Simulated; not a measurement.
# K (Fm-3m, 1 atom in the cell): heat capacity C_V against temperature, fitted and tested on a withheld row

This is not the structure that K takes at ambient pressure and room temperature (bcc); it is a model or a phase of other conditions.

System: K (Fm-3m, 1 atom in the cell), 1 K in the cell. Cell as run: a = 4.652, b = 4.652, c = 4.652 Å, angles 60.0, 60.0, 60.0°, 1 atoms. From the study “K (Fm-3m, 1 atom in the cell): phonons and vibrational spectra”.

Method: DFT PBEsol, scalar-relativistic, plane waves, PAW; PAW set soft_1. Settings shared by all rows: cutoff 420 eV, 12×12×12 k-mesh, 4×4×4 q-mesh, Methfessel-Paxton occupations, smearing width 0.2 eV, PAW set soft 1. The program's warnings: eigensolver not converged. A phonon run warned that its eigensolver left some bands unconverged in a pass. These are harmonic frequencies at zero temperature: anharmonic shifts, linewidths and thermal expansion are left out.

Harmonic thermodynamic functions per atom, from the density of states. Interpolated from a 4×4×4 q mesh.

Computed values, one withheld:

| temperature (K) | heat capacity C_V (J/mol-atom/K) |
| --- | --- |
| 0 | 0.00 |
| 50 | 20.52 |
| 100 | 23.70 |
| 200 | 24.62 |
| 300 | 24.80 |
| 400 | 24.86 |
| 500 | 24.89 |
| 600 | 24.90 |
| 700 | 24.91 |
| 800 | 24.92 |
| 900 | 24.92 |
| 1000 | ? |

**Question.** Choose a law, fit it, and give the withheld heat capacity C_V (temperature = 1000 K).

**Law.** At high temperature the harmonic heat capacity approaches 3R as C_V = 3R (1 − Θ²/20T² + b/T⁴), a parabola in 1/T², with Θ the second-moment Debye temperature. Only rows above 0.85 × 3R are used. In symbols, C_V = c0 + c1 w + c2 w², w = 10⁴/T², with heat capacity C_V in J/mol-atom/K.

**Fit.** Least squares on 9 rows gives c0 = 24.938, c1 = -1.2731 and c2 = 0.034953.

| temperature (K) | w | computed | fit | computed − fit |
| --- | --- | --- | --- | --- |
| 100 | 1 | 23.70 | 23.700 | 0.000 |
| 200 | 0.25 | 24.62 | 24.622 | -0.002 |
| 300 | 0.11111 | 24.80 | 24.797 | 0.003 |
| 400 | 0.0625 | 24.86 | 24.859 | 0.001 |
| 500 | 0.04 | 24.89 | 24.887 | 0.003 |
| 600 | 0.027778 | 24.90 | 24.903 | -0.003 |
| 700 | 0.020408 | 24.91 | 24.912 | -0.002 |
| 800 | 0.015625 | 24.92 | 24.918 | 0.002 |
| 900 | 0.012346 | 24.92 | 24.922 | -0.002 |

The intercept, 24.94, stands against 3R = 24.94 J/(mol K). From the linear term, Θ = √(−20 × 10⁴ c1 / c0) = 101 K.

**Prediction.** At temperature = 1000 K, w = 0.01, so the law predicts 24.925 J/mol-atom/K. The computed value is 24.92 J/mol-atom/K, within one unit of its last digit of the prediction. The row lies beyond the fitted rows, so this is an extrapolation. The miss is of the size of the rounding of the printed values.

Measured cost: 92 s on 4 threads of Arm Neoverse V1, shared host (DFPT phonons, PBEsol, K, 1 atom, k-mesh 12×12×12, cutoff 420 eV, q-mesh 4×4×4).

[Hosts, paths, dates, database ids (printed as entryN), source tags and the programs' standing remarks are cut or masked in the printed files.]
